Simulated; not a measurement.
# Polarisability and absorbance of two-dimensional Li2H2Pd (model structure)

Aim: how much light one layer of Li2H2Pd (model structure) absorbs, and at which energies. The cell was made here by substitution or stacking, whether or not such a phase is known.

Program: an electronic-structure code. Level of theory: DFT, PBE, plane-wave PAW, default files, scalar-relativistic, independent-particle optical response without local fields. Results are calculated unless marked as measured.

## (1) The starting structure

The cell holds 5 atoms: 1 Pd, 2 Li and 2 H. Its edges and angles: a = 3.248 Å, b = 4.448 Å, c = 30.445 Å, α = 90.0°, β = 90.0°, γ = 43.1°. All Pt replaced by Pd in a single layer of Li2H2Pt. Vacuum lies along c. The height across the vacuum is the one that the program set for its solve, not the one typed.

Structure file:

```cif
data_structure
_symmetry_space_group_name_H-M 'P 1'
_symmetry_Int_Tables_number 1
_cell_length_a 3.2476
_cell_length_b 4.4479
_cell_length_c 30.4446
_cell_angle_alpha 90.000
_cell_angle_beta 90.000
_cell_angle_gamma 43.101
_cell_volume 300.49
loop_
_atom_site_label
_atom_site_type_symbol
_atom_site_fract_x
_atom_site_fract_y
_atom_site_fract_z
_atom_site_occupancy
Pd1 Pd 0.00000 0.00000 0.31701 1
Li2 Li 0.00000 0.50000 0.27120 1
Li3 Li 0.00000 0.50000 0.36283 1
H4 H 0.00000 0.00000 0.26245 1
H5 H 0.00000 0.00000 0.37158 1
```

## (2) Relaxation

The structure was built or cut out here, so it is relaxed before any spectrum is computed.

This step: DFT, PBE, plane-wave PAW, default files, scalar-relativistic, relaxation.

input.yaml

```yaml
crystal:
  lattice:
    - [3.24763245, 0.0, 0.0]
    - [3.24763245, 3.03914471, 0.0]
    - [0.0, 0.0, 19.30264638]
  atoms:
    - { symbol: Pd, position: [0.0, 0.0, 0.5] }
    - { symbol: Li, position: [0.0, 0.5, 0.42774142] }
    - { symbol: Li, position: [0.0, 0.5, 0.57225858] }
    - { symbol: H, position: [0.0, 0.0, 0.41394217] }
    - { symbol: H, position: [0.0, 0.0, 0.58605783] }
  periodic: [true, true, false]
kpoints:
  mp_grid: { grid: [12, 12, 1] }
scf:
  occupations: { method: fermi_dirac, width: 0.05 }
hamiltonian:
  xc: pbe
  pseudopotentials: { kind: paw }
output:
  forces: true
  stress: true
relax:
  f_tol: 0.02
  max_steps: 50
  cell: {}
```

Launch:

```sh
$ dft run input.yaml --threads 4 --pin off --max-ram 8192MiB --backend cpu --events-out ev --progress --plain --runs-dir out
```

Numbers of over 12 decimals in the logs are rounded to 6 here.

The log of the run:

```text
Warning: crystal.periodic: the lattice vector that does not repeat stood 0.000° off the slab's normal, 19.303 Å along it as the deck builds it. The run solves the slab on a vector along the normal, 30.445 Å long, with every atom where it was (on the deck's vector they left 15.98 Å outside them, and the widest stretch free of ions among them is 1.39 Å). A fractional position that the run reports is one of the run's ce [...]
crystal.periodic: the lattice vector that does not repeat stood 0.000° off the slab's normal, 19.303 Å along it as the deck builds it. The run solves the slab on a vector along the normal, 30.445 Å long, with every atom where it was (on the deck's vector they left 15.98 Å outside them, and the widest stretch free of ions among them is 1.39 Å). A fractional position that the run reports is one of the run's cell, which [...]
Engine: dft, x86_64-unknown-linux-gnu
Pseudopotentials: kind: paw
Pseudopotential: Pd, paw, valence charge 18, recommended cutoff 420 eV (normal), Pd.paw
Pseudopotential: Li, paw, valence charge 3, recommended cutoff 420 eV (normal), Li.paw
Pseudopotential: H, paw, valence charge 1, recommended cutoff 420 eV (normal), H.paw
Functional definition: PBE
  parameter kappa = 0.804
  parameter beta = 0.066725
  exchange = pbe_x(kappa = kappa, mu = beta*pi^2/3)
  correlation = pbe_c(beta = beta)
Crystal: 5 atoms, lattice volume = 300.489 Å³
Basis set: ecut = 420 eV, 5829 PW (Γ), exchange–correlation on 48×60×432 points (8 copies of the dense FFT grid, shifted against one another)
Bands: 18, of which v1, the nominal top of the filled ones, is band 13 counted from 1 (12 counted from 0)
Symmetry: 8 space group operations
Space group: Pmmm (ITA 47), of the structure as read, at distance tolerance 6.7e-5 Å
k-points: 49 of 144
Non-local potential: Pd, projectors of the file, l = 0: 2, l = 1: 2, l = 2: 2, l = 3: 1
Non-local potential: Li, projectors of the file, l = 0: 3, l = 1: 2, l = 2: 1
Non-local potential: H, projectors of the file, l = 0: 2, l = 1: 1
PAW form: soft (Blöchl's): semilocal exchange-correlation on the pseudo side does not see the compensation charge
PAW one-centre angular grid: Pd, 590 points (default); XC on 64 Gauss nodes
PAW one-centre angular grid: Li, 110 points (default); XC on 64 Gauss nodes
PAW one-centre angular grid: H, 110 points (default); XC on 64 Gauss nodes
Initial density: superposition of atomic densities (neutral atoms: chi_scale 0, normalization atom), corrected by the library's trained network
Initial wavefunctions: pseudopotential atomic-orbital guess
Functional: x = pbe(κ = 0.804, μ = 0.219515), c = pbe(β = 0.066725)
SCF iter   1: F=—  HF=-7415.766349 eV  |F-HF|=—  |Δ(HF+E_count)|=         —  Δρ=2.05e-3  dr2=1.06e-2  ethr=1.77e-3  ⟨swp⟩=10.7  Hψ=6720  notcnv=0
preconditioner: auto → LDOS  [metal: Δε(μ)=0.077 eV  Ē_g=6.884 eV  σ=0.050 eV  W_gap=0.36  n_scr=16 (ndim 8)  ℏωp=8.0 eV  f_vac=0.786  D(μ)=0.51/eV (n_scr^D=4)  β→1.0]
SCF iter   2: F=—  HF=-7415.769805 eV  |F-HF|=—  |Δ(HF+E_count)|=   3.46e-3  Δρ=1.66e-3  dr2=8.89e-3  ethr=4.09e-5  ⟨swp⟩=3.7  Hψ=2614  notcnv=0  defer=14
SCF iter   3: F=—  HF=-7415.768702 eV  |F-HF|=—  |Δ(HF+E_count)|=   1.10e-3  Δρ=9.22e-4  dr2=2.63e-3  ethr=3.42e-5  ⟨swp⟩=2.9  Hψ=1741  notcnv=0  defer=14
SCF iter   4: F=—  HF=-7415.768302 eV  |F-HF|=—  |Δ(HF+E_count)|=   3.99e-4  Δρ=2.03e-4  dr2=1.07e-4  ethr=1.01e-5  ⟨swp⟩=2.5  Hψ=1407  notcnv=0  defer=14
SCF iter   5: F=—  HF=-7415.768300 eV  |F-HF|=—  |Δ(HF+E_count)|=   2.25e-6  Δρ=2.64e-5  dr2=2.41e-6  ethr=4.13e-7  ⟨swp⟩=2.6  Hψ=1558  notcnv=0  defer=14
SCF iter   6: F=—  HF=-7415.768341 eV  |F-HF|=—  |Δ(HF+E_count)|=   4.10e-5  Δρ=7.00e-6  dr2=1.41e-7  ethr=9.27e-9  ⟨swp⟩=2.7  Hψ=1465  notcnv=0  defer=14
SCF iter   7: F=-7415.768342 eV  HF=-7415.768342 eV  |F-HF|=1.35e-8  |Δ(HF+E_count)|=   4.53e-7  Δρ=5.34e-7  dr2=7.95e-10  ethr=3.85e-10  ⟨swp⟩=6.0  Hψ=3312  notcnv=0
SCF 1 converged in 7 iterations: F = -7415.768342 eV  dr2 = 7.95e-10
  greatest PAW one-centre occupation: 1.000 electrons in one spin orbital (limit 2), on the Li atom at site 2 (counted from 0), in its partial waves of l = 0
relax step   1: F+E_penalty+E_count = -7415.76834162 eV  Δ(F+E_penalty+E_count) = +0.000e0 eV  max|allowed force component| = 2.692e-1 eV/Å  Δτ_max = 0.0000 Å  P = -0.593 N/m  Ω = 300.489 Å³  fix = [c, alpha, beta]  reactions: c +0.000 N/m  (7 SCF iters, dr2 threshold 1.00e-7 eV, accepted)
Crystal: 5 atoms, lattice volume = 294.897 Å³
Basis set: ecut = 420 eV, 5753 PW (Γ), exchange–correlation on 48×60×432 points (8 copies of the dense FFT grid, shifted against one another)
Initial density: handed on by an earlier stage of this run
Initial wavefunctions: those handed on with the density
iter 1 solved again at ethr=4.78e-5 eV; its pass at ethr=3.10e-3 eV (dr2=1.24e-2 eV) is discarded
SCF iter   1: F=—  HF=-7415.799618 eV  |F-HF|=—  |Δ(HF+E_count)|=         —  Δρ=1.68e-3  dr2=1.25e-2  ethr=4.78e-5  ⟨swp⟩=2.0  Hψ=6368  notcnv=0
preconditioner: auto → LDOS  [insulator: Δε(μ)=0.136 eV  Ē_g=6.643 eV  σ=0.050 eV  W_gap=0.56  n_scr=16 (ndim 8)  ℏωp=8.1 eV  f_vac=0.783  D(μ)=0.46/eV (n_scr^D=4)  ε∞_Penn≈2.5  β→1.0]
SCF iter   2: F=—  HF=-7415.798678 eV  |F-HF|=—  |Δ(HF+E_count)|=   9.40e-4  Δρ=1.22e-3  dr2=7.18e-3  ethr=4.78e-5  ⟨swp⟩=2.8  Hψ=1629  notcnv=0
SCF iter   3: F=—  HF=-7415.798086 eV  |F-HF|=—  |Δ(HF+E_count)|=   5.92e-4  Δρ=8.19e-4  dr2=2.33e-3  ethr=2.76e-5  ⟨swp⟩=3.1  Hψ=1926  notcnv=0
SCF iter   4: F=—  HF=-7415.797679 eV  |F-HF|=—  |Δ(HF+E_count)|=   4.07e-4  Δρ=1.23e-4  dr2=6.52e-5  ethr=8.95e-6  ⟨swp⟩=2.5  Hψ=1541  notcnv=0  defer=4
SCF iter   5: F=—  HF=-7415.797708 eV  |F-HF|=—  |Δ(HF+E_count)|=   3.00e-5  Δρ=1.46e-5  dr2=1.21e-6  ethr=2.51e-7  ⟨swp⟩=2.7  Hψ=1513  notcnv=0  defer=4
SCF iter   6: F=-7415.797709 eV  HF=-7415.797709 eV  |F-HF|=2.89e-8  |Δ(HF+E_count)|=   4.73e-7  Δρ=4.50e-6  dr2=9.60e-8  ethr=1.92e-9  ⟨swp⟩=6.1  Hψ=3457  notcnv=0
SCF 2 converged in 6 iterations: F = -7415.797709 eV  dr2 = 9.60e-8
relax step   2: F+E_penalty+E_count = -7415.79770893 eV  Δ(F+E_penalty+E_count) = -2.937e-2 eV  max|allowed force component| = 7.810e-2 eV/Å  Δτ_max = 0.0665 Å  P = -0.516 N/m  Ω = 294.897 Å³  energy of the carried Pulay correction = +5.559e-4 eV  fix = [c, alpha, beta]  reactions: c +0.000 N/m  (6 SCF iters, dr2 threshold 5.00e-7 eV, accepted)
Crystal: 5 atoms, lattice volume = 291.897 Å³
Basis set: ecut = 420 eV, 5733 PW (Γ), exchange–correlation on 48×60×432 points (8 copies of the dense FFT grid, shifted against one another)
iter 1 solved again at ethr=9.02e-6 eV; its pass at ethr=3.10e-3 eV (dr2=2.34e-3 eV) is discarded
SCF iter   1: F=—  HF=-7415.808266 eV  |F-HF|=—  |Δ(HF+E_count)|=         —  Δρ=8.66e-4  dr2=2.33e-3  ethr=9.02e-6  ⟨swp⟩=2.4  Hψ=6031  notcnv=0
preconditioner: auto → LDOS  [insulator: Δε(μ)=0.155 eV  Ē_g=6.689 eV  σ=0.050 eV  W_gap=0.52  n_scr=16 (ndim 8)  ℏωp=8.1 eV  f_vac=0.787  D(μ)=0.30/eV (n_scr^D=4)  ε∞_Penn≈2.5  β→1.0]
SCF iter   2: F=—  HF=-7415.808792 eV  |F-HF|=—  |Δ(HF+E_count)|=   5.26e-4  Δρ=1.15e-3  dr2=5.00e-3  ethr=8.95e-6  ⟨swp⟩=2.3  Hψ=1568  notcnv=0
SCF iter   3: F=—  HF=-7415.807953 eV  |F-HF|=—  |Δ(HF+E_count)|=   8.39e-4  Δρ=1.26e-4  dr2=4.06e-5  ethr=8.95e-6  ⟨swp⟩=3.1  Hψ=1801  notcnv=0
SCF iter   4: F=—  HF=-7415.807986 eV  |F-HF|=—  |Δ(HF+E_count)|=   3.32e-5  Δρ=2.90e-5  dr2=1.35e-6  ethr=1.56e-7  ⟨swp⟩=2.9  Hψ=1542  notcnv=0
SCF iter   5: F=-7415.807988 eV  HF=-7415.807988 eV  |F-HF|=9.52e-8  |Δ(HF+E_count)|=   1.36e-6  Δρ=5.25e-6  dr2=5.29e-8  ethr=1.92e-9  ⟨swp⟩=6.1  Hψ=3398  notcnv=0
SCF 3 converged in 5 iterations: F = -7415.807988 eV  dr2 = 5.29e-8
relax step   3: F+E_penalty+E_count = -7415.80798794 eV  Δ(F+E_penalty+E_count) = -1.028e-2 eV  max|allowed force component| = 6.909e-2 eV/Å  Δτ_max = 0.0134 Å  P = -0.183 N/m  Ω = 291.897 Å³  energy of the carried Pulay correction = +8.585e-4 eV  fix = [c, alpha, beta]  reactions: c +0.000 N/m  (5 SCF iters, dr2 threshold 5.00e-7 eV, accepted)
[...]
relax step   4: F+E_penalty+E_count = -7415.80976458 eV  Δ(F+E_penalty+E_count) = -1.777e-3 eV  max|allowed force component| = 1.764e-2 eV/Å  Δτ_max = 0.0051 Å  P = +0.007 N/m  Ω = 290.461 Å³  energy of the carried Pulay correction = +1.005e-3 eV  fix = [c, alpha, beta]  reactions: c +0.000 N/m  (5 SCF iters, dr2 threshold 2.98e-7 eV, accepted)
Initial wavefunctions: pseudopotential atomic-orbital guess (no wavefunctions were taken with the density)
iter 1 solved again at ethr=3.33e-6 eV; its pass at ethr=3.10e-3 eV (dr2=8.65e-4 eV) is discarded
SCF iter   1: F=—  HF=-7415.808307 eV  |F-HF|=—  |Δ(HF+E_count)|=         —  Δρ=6.82e-5  dr2=9.16e-7  ethr=3.33e-6  ⟨swp⟩=4.1  Hψ=9136  notcnv=0
eigensolver tolerance schedule: the retry pair's looser diagonalisation over-reported the residual by 942.71 of it (diagonalisation noise at an unbounded share of the residual, at the tolerance the schedule requests for it); recorded, not acted on — ethr = c·dr2/N_el stays at c = 1.0e-1
preconditioner: auto → LDOS  [insulator: Δε(μ)=0.198 eV  Ē_g=6.691 eV  σ=0.050 eV  W_gap=0.68  n_scr=16 (ndim 8)  ℏωp=8.2 eV  f_vac=0.788  D(μ)=0.30/eV (n_scr^D=4)  ε∞_Penn≈2.5  β→1.0]
SCF iter   2: F=—  HF=-7415.808965 eV  |F-HF|=—  |Δ(HF+E_count)|=   6.59e-4  Δρ=7.88e-6  dr2=8.18e-8  ethr=3.52e-9  ⟨swp⟩=3.9  Hψ=2377  notcnv=0
SCF iter   3: F=—  HF=-7415.808965 eV  |F-HF|=—  |Δ(HF+E_count)|=   2.63e-7  Δρ=6.24e-6  dr2=1.14e-7  ethr=3.15e-10  ⟨swp⟩=2.9  Hψ=1790  notcnv=0
SCF iter   4: F=—  HF=-7415.808965 eV  |F-HF|=—  |Δ(HF+E_count)|=   2.58e-7  Δρ=1.89e-6  dr2=1.18e-8  ethr=3.15e-10  ⟨swp⟩=3.0  Hψ=1635  notcnv=0
SCF iter   5: F=—  HF=-7415.808966 eV  |F-HF|=—  |Δ(HF+E_count)|=   7.68e-8  Δρ=2.97e-7  dr2=2.37e-10  ethr=4.53e-11  ⟨swp⟩=2.7  Hψ=1427  notcnv=0
SCF iter   6: F=-7415.808966 eV  HF=-7415.808966 eV  |F-HF|=9.64e-11  |Δ(HF+E_count)|=   5.01e-9  Δρ=2.95e-8  dr2=2.54e-12  ethr=1.00e-12  ⟨swp⟩=7.3  Hψ=5551  notcnv=0
SCF 5 converged in 6 iterations: F = -7415.808966 eV  dr2 = 2.54e-12
relax step   5: F+E_penalty+E_count = -7415.80896553 eV  Δ(F+E_penalty+E_count) = +7.991e-4 eV  max|allowed force component| = 1.745e-2 eV/Å  Δτ_max = 0.0000 Å  P = +0.002 N/m  Ω = 290.461 Å³  fix = [c, alpha, beta]  reactions: c +0.000 N/m  stress off target by 3.13e-2 N/m on what of the cell is left free  SCF on the basis re-selected at this cell (its energy is not comparable with the rows above)  (6 SCF iters)
basis re-selected at this cell: Δ(F+E_penalty+E_count) = +7.991e-4 eV, ΔP = -0.006 N/m vs the last step (what re-selecting the basis moved, of the pressure what is left beyond the Pulay correction that the steps carried, after the strain that the cell walked since its last selection, with what the two solves' SCF thresholds leave and, on support functions, any second-order correction that the steps lacked; it is no m [...]
SCF converged after 6 iterations
Free energy (F): -7415.808966 eV
Harris-Foulkes:  -7415.808966 eV  (|F-HF|=9.64e-11)
Internal energy: -7415.806150 eV  (E = F + TS)
E sigma→0 (E₀):  -7415.807558 eV
Entropy (-TS):   -0.002816 eV (-0.563 meV/atom)
Fermi energy:    -2.095110 eV
--- Per-component energies (eV) ---
  E_band       = -758.712607
  E_kinetic    = 586.316954
  E_local      = -44703.435441  (includes V_loc(G=0)·N_el)
  E_nonlocal   = 152.459039
  E_hartree    = 21913.108643
  E_xc         = -209.067602
  E_vxc        = -263.708437  (∫ρ·V_xc dr)
  E_paw        = -3793.392167  (= ΣΔE_a)
  E_vpaw       = -356.560202  (= ΣTr[D̂ρ^β])
  E_aug_tail   = -0.002013  (compensation charges beyond the density's cutoff)
  E_ewald      = 18638.206437
  E_smearing   = -0.002816  (= −TS)
  E_closure    = -0.000000  (closes the sum)
  Σ components = -7415.808966   (vs F -7415.808966, Δ=0.00e0)
--- Forces (eV/Å), atoms counted from 1 ---
  atom   1  Pd     0.00000000     0.00000000     0.00000000
  atom   2  Li     0.00000000     0.00000000     0.01242007
  atom   3  Li    -0.00000000    -0.00000000    -0.01242007
  atom   4  H      0.00000000     0.00000000     0.01745035
  atom   5  H     -0.00000000    -0.00000000    -0.01745035
  max |Σ_I F_I| component: 6.31e-30 eV/Å
--- 2D stress c σ (N/m, compression-positive) ---
       -0.028223      -0.000000       0.000000
       -0.000000       0.031299      -0.000000
        0.000000      -0.000000       0.000000
  P = ½ c Tr σ = 0.0015 N/m
--- Relaxed structure (4 steps of the walk, 4 accepted, 1 SCFs on fresh bases) ---
  F+E_penalty+E_count = -7415.80896553 eV   max|allowed force component| = 1.745e-2 eV/Å   (the final SCF, on the basis selected at the relaxed cell)
  cell:  # Å, volume = 290.4610 Å³
    - [3.091682, 0, 0]
    - [3.091682, 3.085908, 0]
    - [0, 0, 30.444575]
  atoms:
    - { symbol: Pd, position: [0, 0, 0.317013] }
    - { symbol: Li, position: [1.6653345369377348e-16, 0.500000, 0.269235] }
    - { symbol: Li, position: [1.6653345369377348e-16, 0.500000, 0.364791] }
    - { symbol: H, position: [5.973998345201083e-19, -5.973998345201085e-19, 0.261376] }
    - { symbol: H, position: [-5.973998345201086e-19, 5.973998345201085e-19, 0.372650] }
```

It took 14 s on 4 threads of Intel Xeon Platinum 8488C (Sapphire Rapids), shared host; peak memory 0.79 GiB.

With the open boundary the program solves in a cell lengthened to 30.4 Å along the normal; volumes below are of that cell.

Step by step:

```csv
step,energy less that of the first step (eV),largest force component (eV/Å),volume (Å³)
1,0.0000,0.2692,300.49
2,-0.0294,0.0781,294.90
3,-0.0396,0.0691,291.90
4,-0.0414,0.0176,290.46
5*,-0.0406,0.0175,290.46
```

Relaxation steps marked * repeat the geometry before them on a plane-wave basis chosen anew for their cell, so energy and pressure can jump there.

Forces are held to the 8 operations that the run works with; a distortion that breaks them can't arise in this run.

```csv
cell as run,before,after,change
a (Å),3.248,3.092,-4.8 %
b (Å),4.448,4.368,-1.8 %
γ (°),43.10,44.95,+4.3 %
```

The atoms that moved most (Å, along periodic axes as changes of fractional coordinates times the final cell, across vacuum about the mean position):

```csv
atom,dx,dy,dz,length
Li3,0.000,0.000,0.060,0.060
Li2,0.000,0.000,-0.060,0.060
H5,0.000,0.000,0.033,0.033
H4,0.000,0.000,-0.033,0.033
```

Final coordinates:

```cif
data_structure
_symmetry_space_group_name_H-M 'P 1'
_symmetry_Int_Tables_number 1
_cell_length_a 3.0917
_cell_length_b 4.3682
_cell_length_c 30.4446
_cell_angle_alpha 90.000
_cell_angle_beta 90.000
_cell_angle_gamma 44.946
_cell_volume 290.46
loop_
_atom_site_label
_atom_site_type_symbol
_atom_site_fract_x
_atom_site_fract_y
_atom_site_fract_z
_atom_site_occupancy
Pd1 Pd 0.00000 0.00000 0.31701 1
Li2 Li 0.00000 0.50000 0.26923 1
Li3 Li 0.00000 0.50000 0.36479 1
H4 H 0.00000 0.00000 0.26138 1
H5 H 0.00000 0.00000 0.37265 1
```

The relaxation ends with a largest force component of 0.017 eV/Å.

[end of part 1 of 2]

[Logs are printed without paths, hosts, clocks, repeated set-up lines and the standing remarks that a program may print on its own settings, such as how far it seeks lower states.]

[Hosts, paths, dates, database ids (printed as entryN), source tags and the programs' standing remarks are cut or masked in the printed files.]
